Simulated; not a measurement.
## Re (P6_3/mmc, 2 atoms in the cell): pressure against volume, fitted and tested on a withheld row

System: Re (P6_3/mmc, 2 atoms in the cell), 2 Re in the cell. From the study “Re (P6_3/mmc, 2 atoms in the cell): zone-centre modes under pressure”.

Method: DFT PBEsol, scalar-relativistic, plane waves, PAW; PAW set soft_1. Settings shared by all rows: cutoff 420 eV. Spin-orbit coupling is left out, which can matter for the heavy elements here. The PAW files were made for PBE; the program adapts parts of them to the functional of the run, but their partial waves stay those of PBE, an approximation that was not tested in this session. Only the zone centre was solved, so an instability at another wavevector cannot show here.

Each row is one cell with its response, relaxed at fixed volume as far as symmetry leaves anything free; energies are extrapolated to zero smearing, and E0 is that at rest; imaginary frequencies occur in the series; shape and atoms are relaxed in each cell where symmetry leaves them free; all runs use 18×18×12 k points and Methfessel-Paxton smearing of 0.2 eV.

The table, with one value held back:

```
volume (Å³/atom)  pressure (GPa)
          13.097           51.91
          13.388               ?
          13.679           27.74
           13.97           17.47
          14.261            8.26
          14.406            4.02
          14.552            0.00
          14.843           -7.42
          15.134          -14.07
          15.425          -20.03
```

Choose a law, fit it, and give the withheld pressure (volume = 13.388 Å³/atom).

**Law.** The bulk modulus is B = −dP/d ln V, and it changes with volume, so the pressure is fitted as a parabola in u = ln(V/14.406). In symbols, P = c0 + c1 u + c2 u², with pressure in GPa.

**Fit.** Least squares on 9 rows gives c0 = 3.9867, c1 = -413.283 and c2 = 932.303.

```
volume (Å³/atom)          u  computed      fit  computed − fit
          13.097  -0.095262     51.91   51.817           0.093
          13.679  -0.051783     27.74   27.888          -0.148
           13.97  -0.030733     17.47   17.569          -0.099
          14.261  -0.010116      8.26    8.263          -0.003
          14.406          0      4.02    3.987           0.033
          14.552   0.010084      0.00   -0.086           0.086
          14.843   0.029884     -7.42   -7.531           0.111
          15.134   0.049299    -14.07  -14.122           0.052
          15.425   0.068345    -20.03  -19.904          -0.126
```

At V = 14.406, where u = 0, the slope gives B = −dP/d ln V = 413 GPa. The fit crosses zero pressure at u = 0.00987, V = 14.55 Å³/atom.

**Prediction.** At volume = 13.388 Å³/atom, u = -0.073286, so the law predicts 39.282 GPa. The computed value is 39.17 GPa, 0.112 below the prediction (0.3 % of it). The row lies between fitted rows, so this is an interpolation. The miss is about equal to the rms residual of the fit, 0.094.

Wall times in the study that this comes from, which may hold more runs than are used here (PBEsol, Re, 2 atoms, cutoff 420 eV), all on 4 threads of Intel Xeon at 2.70GHz, shared host:

| run | k-mesh | runs | wall time |
| --- | --- | --- | --- |
| cell relaxation | 18×18×10 | 1 | 18 s |
| cell relaxation | 18×18×12 | 10 | 8.4 to 11 s each |
| DFPT phonons | 18×18×12 | 10 | 29 to 34 s each |

[Logs are printed without paths, hosts, clocks, repeated set-up lines and the standing remarks that a program may print on its own settings, such as how far it seeks lower states.]

[Hosts, paths, dates, database ids (printed as entryN), source tags and the programs' standing remarks are cut or masked in the printed files.]
